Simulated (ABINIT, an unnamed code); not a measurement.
# Au (Gold): electron-phonon coupling, part 2 of 6

Aim: phonons of metallic Au (Gold) and how strongly they couple to the electrons.

ABINIT 10.8.3; DFT PBE, scalar-relativistic, plane waves, PseudoDojo norm-conserving pseudopotentials.

So far. Step 3 (Relaxing the cell and atoms): The volume changes by +6.4 % in this run and stands +6.4 % from the first cell. Step 4 (Self-consistent run for the response): The cell stands at -1.6 GPa: the relaxation ran with a smoothed and higher cutoff, and the difference is a stress of the finite basis. The relaxed cell has a = 4.155 Å (conventional setting).

The database entry behind the starting cell differs from later determinations by our own check (0.1 to 0.3 % short, probably kX units), so it need not match the best structure at ambient conditions.

## 5. Zone-centre response

At q = 0 one unit cell holds all displacements. The response is solved for single atoms along the cell's directions, and symmetry skips those that follow from others. The crystal is treated as a metal, which screens a static field, so no field response is asked.

Contents of dfpt_gamma.abi:

```

# common to the responses
getwfk_filepath "gso_WFK"
kptopt 2
nqpt 1
qpt 0.0 0.0 0.0
asr 0
chneut 0

# displacements
rfphon 1
rfatpol 1 1
rfdir 1 1 1
tolvrs 1.0d-10
prtwf 0
prtpot 1

# basis, mesh and filling
ecut 32.0
ngkpt 12 12 12
nshiftk 1
shiftk 0.0 0.0 0.0
istwfk *1
occopt 7
tsmear 0.01
nband 16
nstep 100
diemac 1000000.0
prtebands 0
prtgsr 0

# cell and atoms
acell 5.552466085 5.552466085 5.552466085
rprim 
    0.0 0.7071067812 0.7071067812
    0.7071067812 0.0 0.7071067812
    0.7071067812 0.7071067812 0.0
ntypat 1
znucl 79
natom 1
typat 1
xred 
    0.0 0.0 0.0
pp_dirpath "./pseudo"
pseudos "Au.upf"
```

Launch:

```sh
OMP_NUM_THREADS=1 mpirun -n 8 abinit dfpt_gamma.abi > dfpt_gamma.log
```

Numbers of over 12 decimals in the logs are rounded to 6 here.

dfpt_gamma.abo, the main output file:

```text
[banners, grids, parts of the stress and lines that vanish by symmetry left out]
- input  file    -> dfpt_gamma.abi
- output file    -> dfpt_gamma.abo
- root for input  files -> dfpt_gammai
- root for output files -> dfpt_gammao

 Symmetries : space group Fm -3 m (#225); Bravais cF (face-center cubic)
================================================================================
 Values of the parameters that define the memory need of the present run (RF).
     intxc =       0      iscf =       7    lmnmax =       7     lnmax =       7
     mgfft =      30  mpssoang =       4    mqgrid =    3001     natom =       1
  nloc_mem =       1    nspden =       1   nspinor =       1    nsppol =       1
      nsym =      48    n1xccc =    2501    ntypat =       1    occopt =       7
   xclevel =       2
-    mband =          16        mffmem =           1         mkmem =         109
-   mkqmem =         109        mk1mem =         109           mpw =        1063
      nfft =       27000          nkpt =         868
- my_mband =          16
================================================================================
================================================================================

--------------------------------------------------------------------------------
------------- Echo of variables that govern the present computation ------------
--------------------------------------------------------------------------------
-
- outvars: echo of selected default values
-   iomode0 =  0 , fftalg0 =312 , wfoptalg0 =  0
-
- outvars: echo of global parameters not present in the input file
-  max_nthreads =    1
-
 -outvars: echo values of preprocessed input variables --------
            acell      5.5524660850E+00  5.5524660850E+00  5.5524660850E+00 Bohr
              amu      1.96966540E+02
              asr           0
           chneut           0
             ecut      3.20000000E+01 Hartree
-          fftalg         312
           istwfk        1    0    0    0    0    0    1    0    0    0
                         0    0    0    0    0    0    0    0    0    0
                         0    0    0    0    0    0    0    0    0    0
                         0    0    0    0    0    0    0    0    0    0
                         0    0    0    0    0    0    0    0    0    0
                       outvar_i_n : Printing only first  50 k-points.
              ixc     -101130
              kpt      0.00000000E+00  0.00000000E+00  0.00000000E+00
                       8.33333333E-02  0.00000000E+00  0.00000000E+00
                       1.66666667E-01  0.00000000E+00  0.00000000E+00
                       2.50000000E-01  0.00000000E+00  0.00000000E+00
                       [...]
                       outvar_i_n : Printing only first  50 k-points.
           kptopt           2
         kptrlatt       12    0    0      0   12    0      0    0   12
          kptrlen      6.66295930E+01
P           mkmem         109
P          mkqmem         109
P          mk1mem         109
            natom           1
            nband          16
           nbdbuf           2
            ngfft          30      30      30
             nkpt         868
             nqpt           1
            nstep         100
             nsym          48
           ntypat           1
              occ      2.000000  2.000000  2.000000  2.000000  2.000000  2.000000
                       2.000000  2.000000  2.000000  1.000000  0.000000  0.000000
                       0.000000  0.000000  0.000000  0.000000
                       2.000000  2.000000  2.000000  2.000000  2.000000  2.000000
                       [...]
                       prtocc : prtvol=0, do not print more k-points.
           occopt           7
        optdriver           1
        prtebands           0
           prtgsr           0
           prtpot           1
            prtwf           0
           rfphon           1
            rprim      0.0000000000E+00  7.0710678120E-01  7.0710678120E-01
                       7.0710678120E-01  0.0000000000E+00  7.0710678120E-01
                       7.0710678120E-01  7.0710678120E-01  0.0000000000E+00
          spgroup         225
           symrel      1  0  0   0  1  0   0  0  1      -1  0  0   0 -1  0   0  0 -1
                       0 -1  1   0 -1  0   1 -1  0       0  1 -1   0  1  0  -1  1  0
                      -1  0  0  -1  0  1  -1  1  0       1  0  0   1  0 -1   1 -1  0
                       0  1 -1   1  0 -1   0  0 -1       0 -1  1  -1  0  1   0  0  1
                       [...]
           tolvrs      1.00000000E-10
            typat      1
              wtk        0.00058    0.00116    0.00116    0.00116    0.00116    0.00116
                         0.00058    0.00116    0.00116    0.00116    0.00116    0.00116
                         0.00116    0.00116    0.00116    0.00116    0.00116    0.00116
                         0.00116    0.00116    0.00116    0.00116    0.00116    0.00116
                       [...]
                       outvars : Printing only first  50 k-points.
            znucl       79.00000

================================================================================

 chkinp: Checking input parameters for consistency.

================================================================================
== DATASET  1 ==================================================================
-   mpi_nproc: 8, omp_nthreads: 1 (-1 if OMP is not activated)

--- !DatasetInfo
iteration_state: {dtset: 1, }
dimensions: {natom: 1, nkpt: 868, mband: 16, nsppol: 1, nspinor: 1, nspden: 1, mpw: 1063, }
cutoff_energies: {ecut:  32.0, pawecutdg:  -1.0, }
electrons: {nelect:   1.90000000E+01, charge:   0.00000000E+00, occopt:   7.00000000E+00, tsmear:   1.00000000E-02, }
meta: {optdriver: 1, rfphon: 1, }
...

 mkfilename: getwfk from: gso_WFK

 Real(R)+Recip(G) space primitive vectors, cartesian coordinates (Bohr,Bohr^-1):
 R(1)=  0.0000000  3.9261864  3.9261864  G(1)= -0.1273500  0.1273500  0.1273500
 R(2)=  3.9261864  0.0000000  3.9261864  G(2)=  0.1273500 -0.1273500  0.1273500
 R(3)=  3.9261864  3.9261864  0.0000000  G(3)=  0.1273500  0.1273500 -0.1273500
 Unit cell volume ucvol=  1.2104385E+02 bohr^3
 Angles (23,13,12)=  6.00000000E+01  6.00000000E+01  6.00000000E+01 degrees
 setup1 : take into account q-point for computing boxcut.

 getcut: wavevector=  0.0000  0.0000  0.0000  ngfft=  30  30  30
         ecut(hartree)=     32.000   => boxcut(ratio)=   2.12411

--- Pseudopotential description ------------------------------------------------
- pspini: atom type   1  psp file is ./pseudo/Au.upf

   6.12448423E+02                                ecore*ucvol(ha*bohr**3)
--------------------------------------------------------------------------------

 ==>  initialize data related to q vector <==

 The list of irreducible perturbations for this q vector is:
    1)    idir= 1    ipert=   1

================================================================================

 The perturbation idir=   2  ipert=   1 is
 symmetric of a previously calculated perturbation.
 So, its SCF calculation is not needed.

 The perturbation idir=   3  ipert=   1 is
 symmetric of a previously calculated perturbation.
 So, its SCF calculation is not needed.

--------------------------------------------------------------------------------
 Perturbation wavevector (in red.coord.)   0.000000  0.000000  0.000000
 Perturbation : displacement of atom   1   along direction   1
 Found     4 symmetries that leave the perturbation invariant.
 symkpt : the number of k-points, thanks to the symmetries,
 is reduced to   280 .

--------------------------------------------------------------------------------

--------------------------------------------------------------------------------

 dfpt_looppert : total number of electrons, from k and k+q
  fully or partially occupied states are    1.900000E+01 and    1.900000E+01.
 Initialisation of the first-order wave-functions :
  ireadwf=   0

--- !BeginCycle
iteration_state: {dtset: 1, }
solver: {iscf: 7, nstep: 100, nline: 4, wfoptalg: 0, }
tolerances: {tolvrs: 1.00E-10, }
...

     iter   2DEtotal(Ha)        deltaE(Ha) residm    vres2
-ETOT  1  0.989720     -3.872E+03 8.876E+00 4.669E+02
 ETOT  2  2.24916316531107E-02 -9.672E-01 6.153E-02 4.585E+01
 ETOT  3  1.42837446423982E-03 -2.106E-02 8.951E-05 2.862E-01
 ETOT  4  1.30007366374230E-03 -1.283E-04 4.463E-06 1.297E-02
 ETOT  5  1.29534944767329E-03 -4.724E-06 6.624E-08 2.390E-04
 ETOT  6  1.29527728427092E-03 -7.216E-08 8.037E-09 4.055E-06
 ETOT  7  1.29527647072791E-03 -8.135E-10 2.090E-10 3.544E-07
 ETOT  8  1.29527639705884E-03 -7.367E-11 1.426E-11 2.412E-08
 ETOT  9  1.29527631520432E-03 -8.185E-11 5.027E-13 2.325E-12

 At SCF step    9       vres2   =  2.32E-12 < tolvrs=  1.00E-10 =>converged.
================================================================================

 ----iterations are completed or convergence reached----

 Mean square residual over all n,k,spin=   22.421E-16; max=  50.269E-14

 Thirteen components of 2nd-order total energy (hartree) are
 1,2,3: 0th-order hamiltonian combined with 1st-order wavefunctions
     kin0=   3.67018209E+03 eigvalue=   1.30111976E+02  local=  -2.05814436E+03
 4,5,6: 1st-order hamiltonian combined with 1st and 0th-order wfs
 loc psp =  -5.56432362E+03  Hartree=   1.41548972E+03     xc=  -2.29981605E+02
 note that "loc psp" includes a xc core correction that could be resolved
 7,8,9: eventually, occupation + non-local contributions
    edocc=   2.80037190E+02     enl0=   6.64975221E+02   enl1=  -2.18101685E+03
 1-9 gives the relaxation energy (to be shifted if some occ is /=2.0)
   erelax=  -3.87267023E+03
 10,11,12 Non-relaxation  contributions : frozen-wavefunctions and Ewald
 fr.local=   2.75400874E+03 fr.nonlo=   1.09050927E+03  Ewald=   0.00000000E+00
 13,14 Frozen wf xc core corrections (1) and (2)
 frxc 1  =  -3.83948794E+02  frxc 2 =   4.12102318E+02
 Resulting in :
 2DEtotal=    0.1295276315E-02 Ha. Also 2DEtotal=    0.352462640959E-01 eV
    (2DErelax=   -3.8726702318E+03 Ha. 2DEnonrelax=    3.8726715271E+03 Ha)
    (  non-var. 2DEtotal :    1.2949783575E-03 Ha)

================================================================================

 ---- first-order wavefunction calculations are completed ----

 ==> Compute Derivative Database <==

  2nd-order matrix (non-cartesian coordinates, masses not included,
   asr not included )
     j1       j2             matrix element
  dir pert dir pert     real part     imaginary part

   1    1   1    1         0.0012949785         0.0000000000
   1    1   2    1         0.0006474893         0.0000000000
   1    1   3    1         0.0006474893         0.0000000000
   1    1   2    3         0.0000000000         0.0000000000
   1    1   3    3         0.0000000000         0.0000000000

   2    1   1    1         0.0006474893         0.0000000000
   2    1   2    1         0.0012949785         0.0000000000
   2    1   3    1         0.0006474893         0.0000000000
   2    1   1    3         0.0000000000         0.0000000000
   2    1   3    3         0.0000000000         0.0000000000

   3    1   1    1         0.0006474893         0.0000000000
   3    1   2    1         0.0006474893         0.0000000000
   3    1   3    1         0.0012949785         0.0000000000
   3    1   1    3         0.0000000000         0.0000000000
   3    1   2    3         0.0000000000         0.0000000000

   1    3   2    1         0.0000000000         0.0000000000
   1    3   3    1         0.0000000000         0.0000000000

   2    3   1    1         0.0000000000         0.0000000000
   2    3   3    1         0.0000000000         0.0000000000

   3    3   1    1         0.0000000000         0.0000000000
   3    3   2    1         0.0000000000         0.0000000000

  Dynamical matrix, in cartesian coordinates,
   if specified in the inputs, asr has been imposed
     j1       j2             matrix element
  dir pert dir pert     real part    imaginary part

   1    1   1    1         0.0000420040         0.0000000000
   1    1   2    1        -0.0000000000         0.0000000000
   1    1   3    1         0.0000000000         0.0000000000

   2    1   1    1         0.0000000000         0.0000000000
   2    1   2    1         0.0000420040         0.0000000000
   2    1   3    1         0.0000000000         0.0000000000

   3    1   1    1         0.0000000000         0.0000000000
   3    1   2    1         0.0000000000         0.0000000000
   3    1   3    1         0.0000420040         0.0000000000

  Phonon wavevector (reduced coordinates) :  0.00000  0.00000  0.00000
 Phonon energies in Hartree :
   1.081606E-05  1.081606E-05  1.081606E-05
 Phonon frequencies in cm-1    :
-  2.373851E+00  2.373851E+00  2.373851E+00

== END DATASET(S) ==============================================================
================================================================================

 -outvars: echo values of variables after computation
            acell      5.5524660850E+00  5.5524660850E+00  5.5524660850E+00 Bohr
           etotal      1.2952763152E-03
            fcart      0.0000000000E+00  0.0000000000E+00  0.0000000000E+00
           strten      0.0000000000E+00  0.0000000000E+00  0.0000000000E+00
================================================================================
```

With one atom there are acoustic modes alone, which should vanish; they come out at 2.37 cm⁻¹ in size, the error that the sum rule removes later.

## 6. Phonons on a q mesh

Linear response treats each wavevector of the 4×4×4 mesh in the unit cell; the first-order potentials are kept for the electron-phonon matrix elements.

Contents of dfpt_q.abi:

```
ndtset 7

# wavevectors
qpt1 0.25 0.0 0.0
qpt2 0.5 0.0 0.0
qpt3 0.25 0.25 0.0
qpt4 0.5 0.25 0.0
qpt5 -0.25 0.25 0.0
qpt6 0.5 0.5 0.0
qpt7 -0.25 0.5 0.25

# displacements
getwfk_filepath "gso_WFK"
getwfq_filepath "gso_WFK"
kptopt 3
nqpt 1
rfphon 1
rfatpol 1 1
rfdir 1 1 1
tolvrs 1.0d-10
prtwf 0
prtpot 1

# basis, mesh and filling
ecut 32.0
ngkpt 12 12 12
nshiftk 1
shiftk 0.0 0.0 0.0
istwfk *1
occopt 7
tsmear 0.01
nband 16
nstep 100
diemac 1000000.0
prtebands 0
prtgsr 0

# cell and atoms
acell 5.552466085 5.552466085 5.552466085
rprim 
    0.0 0.7071067812 0.7071067812
    0.7071067812 0.0 0.7071067812
    0.7071067812 0.7071067812 0.0
ntypat 1
znucl 79
natom 1
typat 1
xred 
    0.0 0.0 0.0
pp_dirpath "./pseudo"
pseudos "Au.upf"
```

Launch:

```sh
OMP_NUM_THREADS=1 mpirun -n 8 abinit dfpt_q.abi > dfpt_q.log
```

dfpt_q.abo, the main output file:

```text
[banners, grids, parts of the stress and lines that vanish by symmetry left out]
- input  file    -> dfpt_q.abi
- output file    -> dfpt_q.abo
- root for input  files -> dfpt_qi
[...]
DATASET    1 : space group Fm -3 m (#225); Bravais cF (face-center cubic)
[...]
nfft =       27000          nkpt =        1728
[...]
DATASET    2 : space group Fm -3 m (#225); Bravais cF (face-center cubic)
[...]
nfft =       27000          nkpt =        1728
[...]
DATASET    3 : space group Fm -3 m (#225); Bravais cF (face-center cubic)
[...]
nfft =       27000          nkpt =        1728
[...]
DATASET    4 : space group Fm -3 m (#225); Bravais cF (face-center cubic)
[...]
nfft =       27000          nkpt =        1728
[...]
DATASET    5 : space group Fm -3 m (#225); Bravais cF (face-center cubic)
[...]
nfft =       27000          nkpt =        1728
[...]
DATASET    6 : space group Fm -3 m (#225); Bravais cF (face-center cubic)
[...]
nfft =       27000          nkpt =        1728
[...]
DATASET    7 : space group Fm -3 m (#225); Bravais cF (face-center cubic)
[...]
nfft =       27000          nkpt =        1728
[...]
== DATASET  1 ==================================================================
[...]
cutoff_energies: {ecut:  32.0, pawecutdg:  -1.0, }
[...]
Perturbation : displacement of atom   1   along direction   1
[...]
-ETOT  1   2.645774     -4.614E+03 8.894E+00 7.908E+03
 ETOT  2   1.593371     -1.052E+00 1.983E-02 2.892E+03
 ETOT  3   1.469802     -1.236E-01 3.702E-04 3.479E+02
 ETOT  4   1.445951     -2.385E-02 1.255E-05 3.376E+00
 ETOT  5   1.445577     -3.739E-04 4.867E-07 8.024E-02
[...]
At SCF step   13       vres2   =  8.76E-13 < tolvrs=  1.00E-10 =>converged.
[...]
Perturbation : displacement of atom   1   along direction   2
[...]
-ETOT  1   1.236787     -3.898E+03 8.882E+00 4.666E+02
[...]
At SCF step   10       vres2   =  4.90E-12 < tolvrs=  1.00E-10 =>converged.
[...]
Phonon wavevector (reduced coordinates) :  0.25000  0.00000  0.00000
 Phonon energies in Hartree :
[...]
Phonon frequencies in cm-1    :
-  3.364697E+01  3.364697E+01  9.417124E+01
[...]
== DATASET  2 ==================================================================
[...]
cutoff_energies: {ecut:  32.0, pawecutdg:  -1.0, }
[...]
Perturbation : displacement of atom   1   along direction   1
[...]
-ETOT  1   4.052724     -4.586E+03 8.913E+00 6.089E+02
[...]
At SCF step   11       vres2   =  5.79E-12 < tolvrs=  1.00E-10 =>converged.
[...]
Perturbation : displacement of atom   1   along direction   2
[...]
-ETOT  1   1.624782     -3.924E+03 8.889E+00 4.391E+02
[...]
At SCF step   10       vres2   =  4.89E-11 < tolvrs=  1.00E-10 =>converged.
[...]
Phonon wavevector (reduced coordinates) :  0.50000  0.00000  0.00000
 Phonon energies in Hartree :
[...]
Phonon frequencies in cm-1    :
-  5.382229E+01  5.382229E+01  1.386233E+02
[...]
== DATASET  3 ==================================================================
[...]
cutoff_energies: {ecut:  32.0, pawecutdg:  -1.0, }
[...]
Perturbation : displacement of atom   1   along direction   1
[...]
-ETOT  1   2.697834     -4.403E+03 8.891E+00 7.797E+03
[...]
Phonon wavevector (reduced coordinates) :  0.25000  0.25000  0.00000
 Phonon energies in Hartree :
[...]
Phonon frequencies in cm-1    :
-  4.894851E+01  4.894851E+01  9.910056E+01
[...]
== DATASET  4 ==================================================================
[...]
cutoff_energies: {ecut:  32.0, pawecutdg:  -1.0, }
[...]
Perturbation : displacement of atom   1   along direction   1
[...]
-ETOT  1   3.743198     -4.484E+03 8.908E+00 7.472E+02
[...]
Perturbation : displacement of atom   1   along direction   2
[...]
-ETOT  1   2.367802     -4.144E+03 8.896E+00 6.249E+02
[...]
Perturbation : displacement of atom   1   along direction   3
[...]
-ETOT  1   1.843706     -3.989E+03 8.896E+00 4.546E+02
[...]
Phonon wavevector (reduced coordinates) :  0.50000  0.25000  0.00000
 Phonon energies in Hartree :
[...]
Phonon frequencies in cm-1    :
-  6.284488E+01  7.577321E+01  1.234415E+02
[...]
== DATASET  5 ==================================================================
[...]
cutoff_energies: {ecut:  32.0, pawecutdg:  -1.0, }
[...]
Perturbation : displacement of atom   1   along direction   1
[...]
-ETOT  1   2.515305     -4.225E+03 8.899E+00 9.054E+02
[...]
Perturbation : displacement of atom   1   along direction   3
[...]
-ETOT  1   1.515940     -3.926E+03 8.888E+00 4.479E+02
[...]
Phonon wavevector (reduced coordinates) : -0.25000  0.25000  0.00000
 Phonon energies in Hartree :
[...]
Phonon frequencies in cm-1    :
-  4.926124E+01  7.692403E+01  1.152698E+02
[...]
== DATASET  6 ==================================================================
[...]
cutoff_energies: {ecut:  32.0, pawecutdg:  -1.0, }
[...]
Perturbation : displacement of atom   1   along direction   1
[...]
-ETOT  1   3.595094     -4.354E+03 8.905E+00 3.934E+02
[...]
Phonon wavevector (reduced coordinates) :  0.50000  0.50000  0.00000
 Phonon energies in Hartree :
[...]
Phonon frequencies in cm-1    :
-  7.660803E+01  7.660803E+01  1.338662E+02
[...]
== DATASET  7 ==================================================================
[...]
cutoff_energies: {ecut:  32.0, pawecutdg:  -1.0, }
[...]
Perturbation : displacement of atom   1   along direction   1
[...]
-ETOT  1   2.713024     -4.219E+03 8.905E+00 3.917E+02
[...]
At SCF step   10       vres2   =  4.06E-11 < tolvrs=  1.00E-10 =>converged.
[...]
Perturbation : displacement of atom   1   along direction   2
[...]
-ETOT  1   3.322038     -4.327E+03 8.905E+00 3.336E+02
[...]
ETOT  9   2.490791      2.547E-11 1.009E-13 3.033E-10
 ETOT 10   2.490791     -3.911E-11 1.062E-15 7.542E-12
 At SCF step   10       vres2   =  7.54E-12 < tolvrs=  1.00E-10 =>converged.
[...]
Phonon wavevector (reduced coordinates) : -0.25000  0.50000  0.25000
 Phonon energies in Hartree :
[...]
Phonon frequencies in cm-1    :
-  7.274496E+01  1.041091E+02  1.041091E+02
[...]
fcart7     0.0000000000E+00  0.0000000000E+00  0.0000000000E+00
       
================================================================================
```

Read from the output:

```yaml
lowest_mode_on_the_q_mesh_acoustic_ones_at_the_zone_centre_apart: 33.65 cm⁻¹
```

Frequencies (cm⁻¹) before the sum rule at the irreducible wavevectors but Γ, which is solved apart; negative means imaginary. Frequencies by wavevector:

```tsv
q (fractions)	star	mode 1	mode 2	mode 3
0.25 0 0	8	33.65	33.65	94.17
0.5 0 0	4	53.82	53.82	138.6
0.25 0.25 0	6	48.95	48.95	99.1
0.5 0.25 0	24	62.84	75.77	123.4
-0.25 0.25 0	12	49.26	76.92	115.3
0.5 0.5 0	3	76.61	76.61	133.9
-0.25 0.5 0.25	6	72.74	104.1	104.1
```

(Part 2 of 6 ends here.)

[Host names and launcher messages were left out of these logs when they were recorded.]

[Logs are printed without paths, hosts, clocks, repeated set-up lines and the standing remarks that a program may print on its own settings, such as how far it seeks lower states.]

[Hosts, paths, dates, database ids (printed as entryN), source tags and the programs' standing remarks are cut or masked in the printed files.]
